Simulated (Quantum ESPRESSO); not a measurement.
# Be2C (Fm-3m): phonons against volume, part 5 of 9

Aim: how the vibrations of Be2C shift with volume, and the expansion that follows.

Measurements to reproduce:
- heat capacity C_P per formula unit 43.3 J/mol/K near room temperature (given in “High-Throughput Prediction of Finite-Temperature Properties using the Quasi-Harmonic Approximation”, 2016, arXiv:1603.06924)

Quantum ESPRESSO 7.5; DFT PBE, scalar-relativistic, plane waves, GBRV ultrasoft pseudopotentials.

So far. Step 4 (Ground state at this cell): On a basis chosen for the relaxed cell the pressure is 0.001 GPa, small enough for phonons. Step 5 (Born charges and dielectric tensor): The Born charges sum to zero within 0.019 e; the rest is removed before use. Acoustic frequencies in this log differ from zero by the error of the sum rule, which ph.x does not impose.

The database entry behind the starting cell differs from later determinations by our own check (0.1 to 0.3 % short, probably kX units), so it need not match the best structure at ambient conditions.

### Step 6. Forces on a displaced cell

One atom (for the harmonic constants) or a pair of atoms (for the cubic ones) is moved by a few hundredths of an ångström; the forces on all atoms give a column of force constants. The threshold is tight because the forces are small.

System of this step: Be2C. The structure is orthorhombic, space group Imm2 (No. 44). Conventional cell: a = 6.125 Å, b = 8.662 Å, c = 6.125 Å, α = 90.00°, β = 90.00°, γ = 90.00°. Be has 4 C at 1.86 to 1.88 Å nearest. Nearest to Be lie 4 C at 1.88 to 1.89 Å. Nearest to Be lie 4 C at 1.88 Å. Be has 4 C at 1.88 Å nearest. Nearest to Be lie 4 C at 1.88 Å. Farther neighbours are not listed.

Input file disp-00002.in:

```
&CONTROL
  calculation = 'scf'
  prefix      = 'x'
  outdir      = './tmp'
  pseudo_dir  = './pseudo'
  tprnfor     = .true.
  disk_io     = 'none'
/
&SYSTEM
  ibrav       = 0
  nat         = 24
  ntyp        = 2
  ecutwfc     = 45.0
  ecutrho     = 270.0
  occupations = 'fixed'
  nbnd        = 50
/
&ELECTRONS
  conv_thr         = 1.0d-11
  mixing_beta      = 0.7
  electron_maxstep = 100
/
ATOMIC_SPECIES
 Be      9.0122  Be.upf
 C      12.0110  C.upf
CELL_PARAMETERS angstrom
     0.000000000    4.331224994    4.331224994
     4.331224994    0.000000000    4.331224994
     4.331224994    4.331224994    0.000000000
ATOMIC_POSITIONS crystal
 Be     0.125000000   0.125000000   0.125000000
 Be     0.625000000   0.125000000   0.125000000
 Be     0.125000000   0.625000000   0.125000000
 Be     0.625000000   0.625000000   0.125000000
 Be     0.125000000   0.125000000   0.625000000
 Be     0.625000000   0.125000000   0.625000000
 Be     0.125000000   0.625000000   0.625000000
 Be     0.625000000   0.625000000   0.625000000
 Be     0.375000000   0.375000000   0.375000000
 Be     0.875000000   0.375000000   0.375000000
 Be     0.375000000   0.875000000   0.375000000
 Be     0.875000000   0.875000000   0.375000000
 Be     0.375000000   0.375000000   0.875000000
 Be     0.875000000   0.375000000   0.875000000
 Be     0.375000000   0.875000000   0.875000000
 Be     0.875000000   0.875000000   0.875000000
 C      0.003265158   0.000000000   0.000000000
 C      0.500000000   0.000000000   0.000000000
 C      0.000000000   0.500000000   0.000000000
 C      0.500000000   0.500000000   0.000000000
 C      0.000000000   0.000000000   0.500000000
 C      0.500000000   0.000000000   0.500000000
 C      0.000000000   0.500000000   0.500000000
 C      0.500000000   0.500000000   0.500000000
K_POINTS automatic
 4 4 4 0 0 0
```

Command:

```sh
OMP_NUM_THREADS=1 mpirun -n 4 pw.x -nk 4 -in disp-00002.in > disp-00002.out
```

What it wrote:

```text
[banner, memory and clock lines left out]
Program PWSCF v.7.5

     Message from routine setup:
     using ibrav=0 with symmetry is DISCOURAGED, use correct ibrav instead

     G-vector sticks info

     bravais-lattice index     =            0
     lattice parameter (alat)  =      11.5751  a.u.
     unit-cell volume          =    1096.6267 (a.u.)^3
     number of atoms/cell      =           24
     number of atomic types    =            2
     number of electrons       =        96.00
     number of Kohn-Sham states=           50
     kinetic-energy cutoff     =      45.0000  Ry
     charge density cutoff     =     270.0000  Ry
     scf convergence threshold =      1.0E-11
     mixing beta               =       0.7000
     number of iterations used =            8  plain     mixing
     Exchange-correlation= SLA  PW   PBE  PBE
                           (   1   4   3   4   0   0   0)

     celldm(1)=  11.575096  celldm(2)=   0.000000  celldm(3)=   0.000000
     celldm(4)=   0.000000  celldm(5)=   0.000000  celldm(6)=   0.000000

     crystal axes: (cart. coord. in units of alat)
               a(1) = (   0.000000   0.707107   0.707107 )
               a(2) = (   0.707107   0.000000   0.707107 )
               a(3) = (   0.707107   0.707107   0.000000 )

     reciprocal axes: (cart. coord. in units 2 pi/alat)
               b(1) = ( -0.707107  0.707107  0.707107 )
               b(2) = (  0.707107 -0.707107  0.707107 )
               b(3) = (  0.707107  0.707107 -0.707107 )

     PseudoPot. # 1 for Be read from file:
     ./pseudo/Be.upf
     Pseudo is Ultrasoft, Zval =  4.0
     Using radial grid of  769 points,  6 beta functions with:
                l(1) =   0
                l(2) =   0
                l(3) =   0
                l(4) =   1
                l(5) =   1
                l(6) =   2
     Q(r) pseudized with 10 coefficients,  rinner =    1.000   1.000   1.000
                                                       1.000   1.000

     PseudoPot. # 2 for C  read from file:
     ./pseudo/C.upf
     Pseudo is Ultrasoft + core correction, Zval =  4.0
     Using radial grid of  721 points,  4 beta functions with:
                l(1) =   0
                l(2) =   0
                l(3) =   1
                l(4) =   1
     Q(r) pseudized with  8 coefficients,  rinner =    1.100   1.100   1.100

     atomic species   valence    mass     pseudopotential
     Be                4.00     9.01220     Be( 1.00)
     C                 4.00    12.01100     C ( 1.00)

      4 Sym. Ops. (no inversion) found

   Cartesian axes

     site n.     atom                  positions (alat units)
         1        Be     tau(   1) = (   0.1767767   0.1767767   0.1767767  )
         2        Be     tau(   2) = (   0.1767767   0.5303301   0.5303301  )
         3        Be     tau(   3) = (   0.5303301   0.1767767   0.5303301  )
         4        Be     tau(   4) = (   0.5303301   0.5303301   0.8838835  )
         5        Be     tau(   5) = (   0.5303301   0.5303301   0.1767767  )
         6        Be     tau(   6) = (   0.5303301   0.8838835   0.5303301  )
         7        Be     tau(   7) = (   0.8838835   0.5303301   0.5303301  )
         8        Be     tau(   8) = (   0.8838835   0.8838835   0.8838835  )
         9        Be     tau(   9) = (   0.5303301   0.5303301   0.5303301  )
        10        Be     tau(  10) = (   0.5303301   0.8838835   0.8838835  )
        11        Be     tau(  11) = (   0.8838835   0.5303301   0.8838835  )
        12        Be     tau(  12) = (   0.8838835   0.8838835   1.2374369  )
        13        Be     tau(  13) = (   0.8838835   0.8838835   0.5303301  )
        14        Be     tau(  14) = (   0.8838835   1.2374369   0.8838835  )
        15        Be     tau(  15) = (   1.2374369   0.8838835   0.8838835  )
        16        Be     tau(  16) = (   1.2374369   1.2374369   1.2374369  )
        17        C      tau(  17) = (   0.0000000   0.0023088   0.0023088  )
        18        C      tau(  18) = (   0.0000000   0.3535534   0.3535534  )
        19        C      tau(  19) = (   0.3535534   0.0000000   0.3535534  )
        20        C      tau(  20) = (   0.3535534   0.3535534   0.7071068  )
        21        C      tau(  21) = (   0.3535534   0.3535534   0.0000000  )
        22        C      tau(  22) = (   0.3535534   0.7071068   0.3535534  )
        23        C      tau(  23) = (   0.7071068   0.3535534   0.3535534  )
        24        C      tau(  24) = (   0.7071068   0.7071068   0.7071068  )

     number of k points=    18
                       cart. coord. in units 2pi/alat
        k(    1) = (   0.0000000   0.0000000   0.0000000), wk =   0.0312500
        k(    2) = (   0.1767767   0.1767767  -0.1767767), wk =   0.1250000
        k(    3) = (  -0.3535534  -0.3535534   0.3535534), wk =   0.0625000
        k(    4) = (   0.3535534   0.0000000   0.0000000), wk =   0.0625000
        k(    5) = (  -0.1767767  -0.5303301   0.5303301), wk =   0.1250000
        k(    6) = (   0.0000000  -0.3535534   0.3535534), wk =   0.0625000
        k(    7) = (  -0.7071068   0.0000000   0.0000000), wk =   0.0312500
        k(    8) = (  -0.7071068   0.3535534   0.0000000), wk =   0.1250000
        k(    9) = (   0.1767767   0.1767767   0.1767767), wk =   0.1250000
        k(   10) = (  -0.3535534  -0.3535534  -0.3535534), wk =   0.0625000
        k(   11) = (   0.0000000   0.3535534  -0.0000000), wk =   0.1250000
        k(   12) = (  -0.5303301  -0.1767767  -0.5303301), wk =   0.2500000
        k(   13) = (   0.5303301   0.1767767  -0.5303301), wk =   0.2500000
        k(   14) = (   0.1767767   0.5303301   0.5303301), wk =   0.1250000
        k(   15) = (  -0.3535534  -0.0000000  -0.3535534), wk =   0.2500000
        k(   16) = (  -0.0000000   0.3535534   0.3535534), wk =   0.0625000
        k(   17) = (  -0.0000000  -0.7071068   0.0000000), wk =   0.0625000
        k(   18) = (   0.3535534  -0.7071068   0.0000000), wk =   0.0625000

     Dense  grid:    82243 G-vectors     FFT dimensions: (  64,  64,  64)

     Smooth grid:    44735 G-vectors     FFT dimensions: (  50,  50,  50)

     Initial potential from superposition of free atoms

     starting charge      95.9972, renormalised to      96.0000
     Starting wfcs are  112 randomized atomic wfcs

     per-process dynamical memory:   113.1 Mb

     Self-consistent Calculation

     iteration #  1     ecut=    45.00 Ry     beta= 0.70
     Davidson diagonalization with overlap
     ethr =  1.00E-02,  avg # of iterations =  2.0

     total energy              =    -543.51505626 Ry
     estimated scf accuracy    <       2.08807562 Ry

[...]
total energy              =    -544.27852796 Ry
     estimated scf accuracy    <       0.00000231 Ry

     iteration # 11     ecut=    45.00 Ry     beta= 0.70
     Davidson diagonalization with overlap
     ethr =  2.40E-09,  avg # of iterations =  3.3

     total energy              =    -544.27852860 Ry
     estimated scf accuracy    <       0.00000001 Ry

     iteration # 12     ecut=    45.00 Ry     beta= 0.70
     Davidson diagonalization with overlap
     ethr =  1.15E-11,  avg # of iterations =  5.9

     total energy              =    -544.27852863 Ry
     estimated scf accuracy    <       0.00000009 Ry

     iteration # 13     ecut=    45.00 Ry     beta= 0.70
     Davidson diagonalization with overlap
     ethr =  1.15E-11,  avg # of iterations =  2.1

     total energy              =    -544.27852862 Ry
     estimated scf accuracy    <       0.00000003 Ry

     iteration # 14     ecut=    45.00 Ry     beta= 0.70
     Davidson diagonalization with overlap
     ethr =  1.15E-11,  avg # of iterations =  2.9

     total energy              =    -544.27852863 Ry
     estimated scf accuracy    <          2.2E-10 Ry

     iteration # 15     ecut=    45.00 Ry     beta= 0.70
     Davidson diagonalization with overlap
     ethr =  2.25E-13,  avg # of iterations =  5.2

     total energy              =    -544.27852863 Ry
     estimated scf accuracy    <          5.5E-10 Ry

     iteration # 16     ecut=    45.00 Ry     beta= 0.70
     Davidson diagonalization with overlap
     ethr =  2.25E-13,  avg # of iterations =  2.0

     total energy              =    -544.27852863 Ry
     estimated scf accuracy    <          7.0E-11 Ry

     iteration # 17     ecut=    45.00 Ry     beta= 0.70
     Davidson diagonalization with overlap
     ethr =  1.00E-13,  avg # of iterations =  2.8

     End of self-consistent calculation

          k = 0.0000 0.0000 0.0000 (  5601 PWs)   bands (ev):

   -89.3994 -89.3921 -89.3820 -89.3756 -89.3736 -89.3726 -89.3697 -89.3697
   -89.3697 -89.3697 -89.3667 -89.3656 -89.3636 -89.3577 -89.3465 -89.3395
    -4.9652  -2.1074  -2.1073  -2.1073  -2.1072  -1.3606  -1.3605  -1.3604
     1.3362   1.3362   1.3363   1.3365   3.2845   3.2845   3.2846   5.3255
     5.3257   5.3257   5.3258   5.3259   5.3260   8.2164   8.2165   8.2168
     8.2168   8.2168   8.2168   8.2171   8.2171  10.0403  10.0403  10.0404
    11.2138  11.2142

          k = 0.1768 0.1768-0.1768 (  5609 PWs)   bands (ev):

   -89.3990 -89.3924 -89.3817 -89.3752 -89.3751 -89.3726 -89.3720 -89.3714
   -89.3679 -89.3674 -89.3666 -89.3643 -89.3640 -89.3579 -89.3463 -89.3398
    -4.7170  -2.8912  -2.0631  -2.0585  -2.0538  -1.5540  -1.5488  -1.5434
     1.7292   1.7341   1.7390   2.6349   3.6267   3.6327   3.6386   4.7389
     4.7470   4.7552   5.6163   5.6165   5.6167   7.3234   7.3324   7.3410
     7.5641   7.5642   7.5646   8.1696   8.3844   8.3845   9.5997   9.5998
    12.2237  12.2298

          k =-0.3536-0.3536 0.3536 (  5600 PWs)   bands (ev):

   -89.3985 -89.3927 -89.3814 -89.3764 -89.3740 -89.3740 -89.3727 -89.3719
   -89.3675 -89.3665 -89.3654 -89.3654 -89.3631 -89.3582 -89.3460 -89.3402
    -3.9896  -3.9895  -1.8801  -1.8679  -1.8673  -1.8673  -1.8667  -1.8543
     2.7695   2.7774   2.7808   2.7809   2.7842   2.7920   5.2243   5.2244
[...]
13.7660  13.7725

          k = 0.3536 0.0000 0.0000 (  5601 PWs)   bands (ev):

[...]
11.9467  12.9962

          k =-0.1768-0.5303 0.5303 (  5592 PWs)   bands (ev):

[...]
13.5231  14.3886

          k = 0.0000-0.3536 0.3536 (  5580 PWs)   bands (ev):

[...]
13.3508  13.6129

          k =-0.7071 0.0000 0.0000 (  5578 PWs)   bands (ev):

[...]
14.1730  14.1739

          k =-0.7071 0.3536 0.0000 (  5604 PWs)   bands (ev):

[...]
15.2797  15.2928

          k = 0.1768 0.1768 0.1768 (  5609 PWs)   bands (ev):

[...]
12.2258  12.2287

          k =-0.3536-0.3536-0.3536 (  5600 PWs)   bands (ev):

[...]
13.7716  13.7758

          k = 0.0000 0.3536-0.0000 (  5601 PWs)   bands (ev):

[...]
11.9469  12.9963

          k =-0.5303-0.1768-0.5303 (  5592 PWs)   bands (ev):

[...]
13.5236  14.3890

          k = 0.5303 0.1768-0.5303 (  5592 PWs)   bands (ev):

[...]
13.5235  14.3889

          k = 0.1768 0.5303 0.5303 (  5592 PWs)   bands (ev):

[...]
13.5236  14.3897

          k =-0.3536-0.0000-0.3536 (  5580 PWs)   bands (ev):

[...]
13.3510  13.6074

          k =-0.0000 0.3536 0.3536 (  5580 PWs)   bands (ev):

[...]
13.3512  13.6060

          k =-0.0000-0.7071 0.0000 (  5578 PWs)   bands (ev):

[...]
4.1556   4.1559   5.2742   5.2834   5.2845   5.2940   6.8971   6.8980
     6.9336   6.9347   6.9483   6.9491   7.9477   7.9562   7.9565   7.9652
    14.1722  14.1753

          k = 0.3536-0.7071 0.0000 (  5604 PWs)   bands (ev):

   -89.3985 -89.3926 -89.3795 -89.3786 -89.3763 -89.3738 -89.3709 -89.3705
   -89.3687 -89.3684 -89.3656 -89.3632 -89.3609 -89.3600 -89.3460 -89.3402
    -3.3819  -3.3735  -3.3729  -3.3645  -1.4997  -1.4959  -1.4957  -1.4918
     2.9415   2.9435   2.9477   2.9495   4.4444   4.4522   4.4523   4.4599
     5.0751   5.0789   5.0875   5.0912   6.1353   6.1373   6.1443   6.1457
     6.3485   6.3609   6.3617   6.3742   8.1092   8.1094   8.1121   8.1121
    15.2741  15.2902

     highest occupied, lowest unoccupied level (ev):    10.0404   11.2138

!    total energy              =    -544.27852863 Ry
     estimated scf accuracy    <          9.7E-12 Ry

     The total energy is the sum of the following terms:
     one-electron contribution =    -216.68786992 Ry
     hartree contribution      =      83.48459360 Ry
     xc contribution           =    -111.72465743 Ry
     ewald contribution        =    -299.35059487 Ry

     convergence has been achieved in  17 iterations

     Forces acting on atoms (cartesian axes, Ry/au):

     atom    1 type  1   force =     0.00047196    0.00104708    0.00104708
     atom    2 type  1   force =    -0.00031485    0.00088552    0.00088552
     atom    3 type  1   force =     0.00001043    0.00056876    0.00057962
     atom    4 type  1   force =     0.00000282   -0.00004030   -0.00003658
     atom    5 type  1   force =     0.00001043    0.00057962    0.00056876
     atom    6 type  1   force =     0.00000282   -0.00003658   -0.00004030
     atom    7 type  1   force =    -0.00001470   -0.00002336   -0.00002336
     atom    8 type  1   force =     0.00001383   -0.00002503   -0.00002503
     atom    9 type  1   force =     0.00001470   -0.00002336   -0.00002336
     atom   10 type  1   force =    -0.00001383   -0.00002503   -0.00002503
     atom   11 type  1   force =    -0.00000282   -0.00004030   -0.00003658
     atom   12 type  1   force =    -0.00001043    0.00056876    0.00057962
     atom   13 type  1   force =    -0.00000282   -0.00003658   -0.00004030
     atom   14 type  1   force =    -0.00001043    0.00057962    0.00056876
     atom   15 type  1   force =    -0.00047196    0.00104708    0.00104708
     atom   16 type  1   force =     0.00031485    0.00088552    0.00088552
     atom   17 type  2   force =     0.00000000   -0.00986861   -0.00986861
     atom   18 type  2   force =     0.00000000    0.00229872    0.00229872
     atom   19 type  2   force =     0.00122586   -0.00019883    0.00107261
     atom   20 type  2   force =    -0.00122586    0.00107261   -0.00019883
     atom   21 type  2   force =     0.00122586    0.00107261   -0.00019883
     atom   22 type  2   force =    -0.00122586   -0.00019883    0.00107261
     atom   23 type  2   force =     0.00000000   -0.00015323   -0.00015323
     atom   24 type  2   force =    -0.00000000    0.00006413    0.00006413

     Total force =     0.015066     Total SCF correction =     0.000001
     Message from routine punch:
     Nothing written, as per user request (disk_io='none')
```

Run time: 85 s. Hardware: 4 MPI ranks of Arm Neoverse V1, shared host; 5.6 min of CPU time.

Force by atom:

```
atom  x (eV/Å)  y (eV/Å)  z (eV/Å)   size
 Be1     0.012     0.027     0.027  0.040
 Be2    -0.008     0.023     0.023  0.033
 Be3     0.000     0.015     0.015  0.021
 Be4     0.000    -0.001    -0.001  0.001
 Be5     0.000     0.015     0.015  0.021
 Be6     0.000    -0.001    -0.001  0.001
 Be7     0.000    -0.001    -0.001  0.001
 Be8     0.000    -0.001    -0.001  0.001
 Be9     0.000    -0.001    -0.001  0.001
Be10     0.000    -0.001    -0.001  0.001
Be11     0.000    -0.001    -0.001  0.001
Be12     0.000     0.015     0.015  0.021
Be13     0.000    -0.001    -0.001  0.001
Be14     0.000     0.015     0.015  0.021
Be15    -0.012     0.027     0.027  0.040
Be16     0.008     0.023     0.023  0.033
 C17     0.000    -0.254    -0.254  0.359
 C18     0.000     0.059     0.059  0.084
 C19     0.032    -0.005     0.028  0.042
 C20    -0.032     0.028    -0.005  0.042
 C21     0.032     0.028    -0.005  0.042
 C22    -0.032    -0.005     0.028  0.042
 C23     0.000    -0.004    -0.004  0.006
 C24     0.000     0.002     0.002  0.002
```

At this level the gap is 1.17 eV on the k-mesh of the self-consistent run, which can miss the band edges.

### Step 7. Forces on a displaced cell

One atom (for the harmonic constants) or a pair of atoms (for the cubic ones) is moved by a few hundredths of an ångström; the forces on all atoms give a column of force constants. The threshold is tight because the forces are small.

disp-00001.in, as its differences from disp-00002.in of step 6:

```diff
@@ -30,3 +30,3 @@
 ATOMIC_POSITIONS crystal
- Be     0.125000000   0.125000000   0.125000000
+ Be     0.128265158   0.125000000   0.125000000
  Be     0.625000000   0.125000000   0.125000000
@@ -46,3 +46,3 @@
  Be     0.875000000   0.875000000   0.875000000
- C      0.003265158   0.000000000   0.000000000
+ C      0.000000000   0.000000000   0.000000000
  C      0.500000000   0.000000000   0.000000000
```

Command:

```sh
OMP_NUM_THREADS=1 mpirun -n 4 pw.x -nk 4 -in disp-00001.in > disp-00001.out
```

What it wrote:

```text
[banner, memory and clock lines left out]
Program PWSCF v.7.5

     Message from routine setup:
     using ibrav=0 with symmetry is DISCOURAGED, use correct ibrav instead

     G-vector sticks info

     bravais-lattice index     =            0
     lattice parameter (alat)  =      11.5751  a.u.
     unit-cell volume          =    1096.6267 (a.u.)^3
     number of atoms/cell      =           24
     number of atomic types    =            2
     number of electrons       =        96.00
[...]
atom    1 type  1   force =     0.00017960   -0.00708228   -0.00708228
     atom    2 type  1   force =    -0.00000129    0.00105388    0.00105388
     atom    3 type  1   force =     0.00055482   -0.00046440    0.00049446
[...]
atom   23 type  2   force =    -0.00001361   -0.00002526   -0.00002526
     atom   24 type  2   force =     0.00001499   -0.00002585   -0.00002585

     Total force =     0.011456     Total SCF correction =     0.000000
     Message from routine punch:
     Nothing written, as per user request (disk_io='none')
[key lines of the parts left out:]
!    total energy              =    -544.27860323 Ry
convergence has been achieved in  17 iterations
```

It took 95 s on 4 MPI ranks.

(Continued in part 6 of 9.)

[Logs are printed without paths, hosts, clocks, repeated set-up lines and the standing remarks that a program may print on its own settings, such as how far it seeks lower states.]

[Hosts, paths, dates, database ids (printed as entryN), source tags and the programs' standing remarks are cut or masked in the printed files.]

[A step with changed settings may run another functional than the one named; its input shows which.]

[Of the runs on displaced cells, only some may be shown.]
